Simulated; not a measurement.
# Angle-resolved view of the (001) face of hcp Sc (6-atom slab)

How far below the vacuum do the levels of the (001) face of hcp Sc (6-atom slab) lie, and where along the normal do they sit?

Main program and level: unnamed code; DFT, PBEsol, plane-wave PAW, scalar-relativistic; PAW set soft_1.

## Step 1: The structure

The structure is hexagonal, space group P6_3/mmc (No. 194). The conventional cell has a = 3.309 Å, b = 3.309 Å, c = 5.273 Å, α = 90.00°, β = 90.00°, γ = 120.00°. Nearest to Sc lie 12 Sc at 3.26 to 3.31 Å.

As a file:

```cif
data_structure
_symmetry_space_group_name_H-M 'P6_3/mmc'
_symmetry_Int_Tables_number 194
_cell_length_a 3.3090
_cell_length_b 3.3090
_cell_length_c 5.2733
_cell_angle_alpha 90.000
_cell_angle_beta 90.000
_cell_angle_gamma 120.000
_cell_volume 50.00
loop_
_atom_site_label
_atom_site_type_symbol
_atom_site_symmetry_multiplicity
_atom_site_Wyckoff_symbol
_atom_site_fract_x
_atom_site_fract_y
_atom_site_fract_z
_atom_site_occupancy
Sc1 Sc 2 c 0.66667 0.33333 0.75000 1
```

## Step 2: The crystal that the slab is cut from

The crystal itself, as given and without relaxation, is the reference for what the surface changes.

input.yaml reads:

```yaml
crystal:
  lattice:
    - [3.309, 0.0, 0.0]
    - [-1.6545, 2.8656780611, 0.0]
    - [0.0, 0.0, 5.2733]
  atoms:
    - { symbol: Sc, position: [0.6666666667, 0.3333333333, 0.75] }
    - { symbol: Sc, position: [0.3333333333, 0.6666666667, 0.25] }
kpoints:
  mp_grid: { grid: [12, 12, 4] }
scf:
  occupations: { method: fermi_dirac, width: 0.05 }
  n_extra_bands: 4
hamiltonian:
  xc: pbesol
  pseudopotentials: { kind: paw, paw: { folder: soft_1 }, xc_functional: pbe }
output:
  forces: true
  stress: true
```

Run with:

```bash
$ dft run input.yaml --threads 4 --pin off --max-ram 14336MiB --backend cpu --events-out ev --progress --plain --runs-dir out
```

Numbers of over 12 decimals in the logs are rounded to 6 here.

Output:

```text
scf.n_extra_bands = 4 over 11 filled bands (N_el = 22.0): the run solves 15 bands
Engine: dft, x86_64-unknown-linux-gnu
Pseudopotentials: kind: paw
Pseudopotential: Sc, paw, valence charge 11, recommended cutoff 420 eV (normal), soft_1/Sc.paw
Functional definition: PBEsol
  exchange = pbesol_x
  correlation = pbesol_c
Crystal: 2 atoms, lattice volume = 50.004 Å³
Basis set: ecut = 420 eV, 989 PW (Γ), exchange–correlation on 48×48×72 points (8 copies of the dense FFT grid, shifted against one another)
Bands: 15, of which v1, the nominal top of the filled ones, is band 11 counted from 1 (10 counted from 0)
Symmetry: 24 space group operations
Space group: P63/mmc (ITA 194), of the structure as read, at distance tolerance 3.7e-5 Å
k-points: 57 of 576
Non-local potential: Sc, projectors of the file, l = 0: 3, l = 1: 2, l = 2: 3, l = 3: 1
PAW form: soft (Blöchl's): semilocal exchange-correlation on the pseudo side does not see the compensation charge
PAW frozen core: Sc, regenerated for the run's functional, and the local potential with it (the file was generated under x = pbe(κ = 0.804, μ = 0.219515), c = pbe(β = 0.066725))
PAW one-centre angular grid: Sc, 590 points (default); XC on 64 Gauss nodes
Initial density: superposition of atomic densities (chi_scale 0.1, normalization cell)
Initial wavefunctions: pseudopotential atomic-orbital guess
Functional: x = pbesol(κ = 0.804, μ = 0.123457), c = pbesol(β = 0.046)
SCF iter   1: F=—  HF=-4222.888222 eV  |F-HF|=—  |Δ(HF+E_count)|=         —  Δρ=2.57e-2  dr2=4.36e-1  ethr=3.10e-3  ⟨swp⟩=3.5  Hψ=3290  notcnv=0
preconditioner: auto → none  [metal: Δε(μ)=0.031 eV  Ē_g=2.667 eV  σ=0.050 eV  W_gap=0.15  n_scr=8 (ndim 8)  ℏωp=12.9 eV  f_vac=0.000  D(μ)=3.59/eV (n_scr^D=36)  sad-step TF]
SCF iter   2: F=—  HF=-4222.785870 eV  |F-HF|=—  |Δ(HF+E_count)|=   1.02e-1  Δρ=1.46e-2  dr2=1.54e-1  ethr=1.98e-3  ⟨swp⟩=2.0  Hψ=1507  notcnv=0
SCF iter   3: F=—  HF=-4222.735361 eV  |F-HF|=—  |Δ(HF+E_count)|=   5.05e-2  Δρ=1.08e-3  dr2=3.41e-4  ethr=7.02e-4  ⟨swp⟩=3.0  Hψ=1603  notcnv=0
SCF iter   4: F=—  HF=-4222.735673 eV  |F-HF|=—  |Δ(HF+E_count)|=   3.12e-4  Δρ=7.22e-5  dr2=1.18e-6  ethr=1.55e-6  ⟨swp⟩=2.3  Hψ=1659  notcnv=0
SCF iter   5: F=—  HF=-4222.735661 eV  |F-HF|=—  |Δ(HF+E_count)|=   1.19e-5  Δρ=2.18e-5  dr2=2.07e-7  ethr=5.37e-9  ⟨swp⟩=2.0  Hψ=1498  notcnv=0
SCF iter   6: F=-4222.735661 eV  HF=-4222.735661 eV  |F-HF|=3.57e-10  |Δ(HF+E_count)|=   7.55e-8  Δρ=1.85e-6  dr2=1.22e-9  ethr=4.55e-10  ⟨swp⟩=3.6  Hψ=2436  notcnv=0
SCF 1 converged in 6 iterations: F = -4222.735661 eV  dr2 = 1.22e-9
  greatest PAW one-centre occupation: 0.998 electrons in one spin orbital (limit 2), on the Sc atom at site 1 (counted from 0), in its partial waves of l = 0
SCF converged after 6 iterations
Free energy (F): -4222.735661 eV
Harris-Foulkes:  -4222.735661 eV  (|F-HF|=3.57e-10)
Internal energy: -4222.705695 eV  (E = F + TS)
E sigma→0 (E₀):  -4222.720678 eV
Entropy (-TS):   -0.029966 eV (-14.983 meV/atom)
Fermi energy:    8.863506 eV
--- Per-component energies (eV) ---
  E_band       = -344.469832
  E_kinetic    = 411.266508
  E_local      = -1707.996090  (includes V_loc(G=0)·N_el)
  E_nonlocal   = 288.630765
  E_hartree    = 608.469351
  E_xc         = -168.269172
  E_vxc        = -207.621961  (∫ρ·V_xc dr)
  E_paw        = -1934.277486  (= ΣΔE_a)
  E_vpaw       = -345.686718  (= ΣTr[D̂ρ^β])
  E_aug_tail   = 0.000077  (compensation charges beyond the density's cutoff)
  E_ewald      = -1720.787699
  E_core_change = 0.258050  (= ΣΔE_core)
  E_smearing   = -0.029966  (= −TS)
  E_closure    = -0.000000  (closes the sum)
  Σ components = -4222.735661   (vs F -4222.735661, Δ=0.00e0)
--- Forces (eV/Å), atoms counted from 1 ---
  atom   1  Sc     0.00000000     0.00000000     0.00000000
  atom   2  Sc    -0.00000000    -0.00000000     0.00000000
  max |Σ_I F_I| component: 1.85e-17 eV/Å
--- Stress (GPa, compression-positive) ---
       -2.242580       0.000000       0.000000
       -0.000000      -2.242580       0.000000
        0.000000       0.000000      -4.333314
  P = ⅓ Tr σ = -2.9395 GPa (-29.395 kbar)
```

The job ended after 3.3 s (4 threads of AMD EPYC (Zen 3), shared host; peak memory 0.36 GiB; 4.9 s of CPU time).

This step gave:

- free energy: -4222.7357 eV
- energy at zero smearing: -4222.7207 eV
- smearing term TS: 0.02997 eV
- Fermi energy: 8.864 eV
- symmetry operations: 24
- pressure: -2.939 GPa

At -2.9 GPa the cell is away from the equilibrium volume of this level: left free, it would shrink.

## Step 3: Relaxation

System of this step: Sc. The cell holds 6 atoms: 6 Sc. Its edges and angles: a = 3.309 Å, b = 3.309 Å, c = 29.183 Å, α = 90.0°, β = 90.0°, γ = 120.0°. It derives from Sc. How the cell was made: stoichiometric; both faces alike. Regions: L1, 1 atom (1 Sc); L2, 1 atom (1 Sc); L3, 1 atom (1 Sc); rest, 3 atoms (3 Sc). Vacuum lies along c.

Levels and vacuum steps follow bond lengths, so the atoms are relaxed first. 2 atoms are held to stand for the bulk.

input.yaml reads:

```yaml
crystal:
  lattice:
    - [3.309, 0.0, 0.0]
    - [-1.6545, 2.8656780611, 0.0]
    - [0.0, 0.0, 29.18325]
  atoms:
    - { symbol: Sc, position: [0.333333333, 0.666666667, 0.725870148] }
    - { symbol: Sc, position: [0.666666667, 0.333333333, 0.635522089] }
    - { symbol: Sc, position: [0.333333333, 0.666666667, 0.54517403] }
    - { symbol: Sc, position: [0.666666667, 0.333333333, 0.45482597] }
    - { symbol: Sc, position: [0.333333333, 0.666666667, 0.364477911] }
    - { symbol: Sc, position: [0.666666667, 0.333333333, 0.274129852] }
kpoints:
  mp_grid: { grid: [12, 12, 1] }
scf:
  occupations: { method: fermi_dirac, width: 0.05 }
  n_extra_bands: 8
hamiltonian:
  xc: pbesol
  pseudopotentials: { kind: paw, paw: { folder: soft_1 }, xc_functional: pbe }
output:
  forces: true
  write_potential: true
  volumetric_format: []
relax:
  f_tol: 0.03
  max_steps: 45
  constraints: [{ sites: [2, 3] }]
```

Output:

```text
[...]
Crystal: 6 atoms, lattice volume = 276.731 Å³
Basis set: ecut = 420 eV, 5521 PW (Γ), exchange–correlation on 48×48×400 points (8 copies of the dense FFT grid, shifted against one another)
Bands: 41, of which v1, the nominal top of the filled ones, is band 33 counted from 1 (32 counted from 0)
Symmetry: 12 space group operations
[...]
k-points: 19 of 144
[...]
SCF iter   1: F=—  HF=-12669.455077 eV  |F-HF|=—  |Δ(HF+E_count)|=         —  Δρ=3.02e-2  dr2=6.99e1  ethr=3.10e-3  ⟨swp⟩=9.2  Hψ=3742  notcnv=0
[...]
SCF iter  12: F=-12666.533830 eV  HF=-12666.533832 eV  |F-HF|=1.28e-6  |Δ(HF+E_count)|=   4.37e-7  Δρ=8.68e-6  dr2=1.46e-6  ethr=3.41e-8  ⟨swp⟩=12.5  Hψ=5835  notcnv=0
SCF 1 converged in 12 iterations: F = -12666.533830 eV  dr2 = 1.46e-6
  Residual-converged pass: ⟨swp⟩=1.1  Hψ=856  notcnv=0  max |occ|·‖R‖ = 7.0e-9 eV (tolerance 1.0e-8 eV)  dr2=1.46e-6  dr2_onsite=1.65e-8  max |Δocc| = 6.5e-10
[...]
relax step   1: F+E_penalty+E_count = -12666.53383027 eV  Δ(F+E_penalty+E_count) = +0.000e0 eV  max|allowed force component| = 3.724e-1 eV/Å  Δτ_max = 0.0000 Å  (12 SCF iters, dr2 threshold 2.25e-5 eV, accepted)
[...]
SCF iter   1: F=—  HF=-12666.772759 eV  |F-HF|=—  |Δ(HF+E_count)|=         —  Δρ=9.96e-3  dr2=3.31e0  ethr=3.10e-3  ⟨swp⟩=5.7  Hψ=2102  notcnv=0
[...]
SCF iter   7: F=-12666.621169 eV  HF=-12666.621173 eV  |F-HF|=4.33e-6  |Δ(HF+E_count)|=   2.45e-6  Δρ=2.61e-5  dr2=8.66e-6  ethr=1.31e-8  ⟨swp⟩=12.5  Hψ=6921  notcnv=0
SCF 2 converged in 7 iterations: F = -12666.621169 eV  dr2 = 8.66e-6
relax step   2: F+E_penalty+E_count = -12666.62116904 eV  Δ(F+E_penalty+E_count) = -8.734e-2 eV  max|allowed force component| = 1.152e-1 eV/Å  Δτ_max = 0.1901 Å  (7 SCF iters, dr2 threshold 8.67e-6 eV, accepted)
SCF iter   1: F=—  HF=-12666.718565 eV  |F-HF|=—  |Δ(HF+E_count)|=         —  Δρ=8.01e-3  dr2=4.31e0  ethr=3.10e-3  ⟨swp⟩=3.6  Hψ=1774  notcnv=0
[...]
SCF iter  10: F=-12666.632365 eV  HF=-12666.632365 eV  |F-HF|=1.04e-8  |Δ(HF+E_count)|=   4.69e-8  Δρ=1.23e-6  dr2=2.21e-8  ethr=1.52e-10  ⟨swp⟩=8.6  Hψ=5090  notcnv=0
SCF 3 converged in 10 iterations: F = -12666.632365 eV  dr2 = 2.21e-8
relax step   3: F+E_penalty+E_count = -12666.63236516 eV  Δ(F+E_penalty+E_count) = -1.120e-2 eV  max|allowed force component| = 1.949e-2 eV/Å  Δτ_max = 0.1263 Å  (10 SCF iters, accepted)
NSCF: frozen V_eff on 19 k-points
the band table was solved once a step of the walk had ended and its energy, with any forces and stress, was formed, with the checks that follow a solve (3688 applications of the Hamiltonian). They found nothing against the state; the energy, forces and stress were not computed again (output.eigenvalues in the input reference)
WARN: The output density's exchange-correlation potential varies sharply where the density is thin. Do not read a vacuum level from v_tot or v_xc, or from such a field of the output density. On a cell that repeats whose density bears no net charge and no dipole along the vacuum's axis use v_es (v_loc + v_h of the components); under efield.dipole_correction with no amplitude use v_es + v_field, which holds any externa [...]
SCF converged after 10 iterations
Free energy (F): -12666.632365 eV
[...]
Internal energy: -12666.502378 eV  (E = F + TS)
E sigma→0 (E₀):  -12666.567372 eV
Entropy (-TS):   -0.129987 eV (-21.664 meV/atom)
Fermi energy:    3.296484 eV
[...]
--- Forces (eV/Å), atoms counted from 1 ---
  atom   1  Sc    -0.00000000    -0.00000000     0.01948660
  atom   2  Sc    -0.00000000     0.00000000     0.01477187
  atom   3  Sc    -0.00000000    -0.00000000    -0.22709963
  atom   4  Sc     0.00000000     0.00000000     0.22709963
  atom   5  Sc    -0.00000000    -0.00000000    -0.01477187
  atom   6  Sc     0.00000000     0.00000000    -0.01948660
  max |Σ_I F_I| component: 3.70e-17 eV/Å
--- Band table (eV; the first three rows and the last of 19) ---
  k-point 0: bands = [... 29 lower, 1.4765, 3.3457, 3.3521, 3.9418, 4.2193, 4.5087, 4.6256, 4.6256, ... 4 higher]
  k-point 1: bands = [... 29 lower, 1.6042, 3.3704, 3.3787, 3.8154, 4.0736, 4.3854, 4.5275, 4.5579, ... 4 higher]
  k-point 2: bands = [... 29 lower, 1.9497, 3.3749, 3.3914, 3.5289, 3.7924, 4.1247, 4.1906, 4.2019, ... 4 higher]
  k-point 18: bands = [... 29 lower, 2.8426, 2.8434, 2.8434, 2.8831, 3.2795, 3.2795, 3.6554, 3.6554, ... 4 higher]
--- Relaxed structure (3 steps of the walk, 3 accepted, 0 SCFs on fresh bases) ---
  F+E_penalty+E_count = -12666.63236516 eV   max|allowed force component| = 1.949e-2 eV/Å
  atoms:
    - { symbol: Sc, position: [0.333333, 0.666667, 0.715025] }
    - { symbol: Sc, position: [0.666667, 0.333333, 0.631542] }
    - { symbol: Sc, position: [0.333333, 0.666667, 0.54517403] }
    - { symbol: Sc, position: [0.666667, 0.333333, 0.45482597] }
    - { symbol: Sc, position: [0.333333, 0.666667, 0.368458] }
    - { symbol: Sc, position: [0.666667, 0.333333, 0.284975] }
```

The job ended after 38 s (4 threads; peak memory 0.77 GiB; 96 s of CPU time).

The steps of the relaxation:

```tsv
step	energy less that of the first step (eV)	largest force component (eV/Å)
1	0.0000	0.3724
2	-0.0873	0.1152
3	-0.0985	0.0195
```

The run keeps the 12 symmetry operations that it works with, so distortions that break them were not tested.

The atoms that moved most (Å):

```tsv
atom	dx	dy	dz	length
Sc1	0.000	0.000	-0.316	0.316
Sc6	0.000	0.000	0.316	0.316
Sc2	0.000	0.000	-0.116	0.116
Sc5	0.000	0.000	0.116	0.116
```

The relaxed structure:

```xyz
6
Lattice="3.3090 0.0000 0.0000 -1.6545 2.8657 0.0000 0.0000 0.0000 29.1833" Properties=species:S:1:pos:R:3
Sc    0.0000    1.9105   20.8668
Sc    1.6545    0.9552   18.4305
Sc    0.0000    1.9105   15.9100
Sc    1.6545    0.9552   13.2733
Sc    0.0000    1.9105   10.7528
Sc    1.6545    0.9552    8.3165
```

Numbers from this step:

| Item | Value |
| --- | --- |
| free energy | -12666.6324 eV |
| energy at zero smearing | -12666.5674 eV |
| smearing term TS | 0.1300 eV |
| Fermi energy | 3.296 eV |
| symmetry operations | 12 |
| work function, upper face | 3.52 eV |
| work function, lower face | 3.52 eV |

The relaxation ends 16 meV an atom lower, with a largest force component of 0.019 eV/Å on the free atoms.

[end of part 1 of 2]

[Logs are printed without paths, hosts, clocks, repeated set-up lines and the standing remarks that a program may print on its own settings, such as how far it seeks lower states.]

[Hosts, paths, dates, database ids (printed as entryN), source tags and the programs' standing remarks are cut or masked in the printed files.]

[Maps of the electrostatic potential energy from the program leave out the sawtooth potential of an applied field or a dipole correction, so their vacuum need not be flat; work functions include it.]
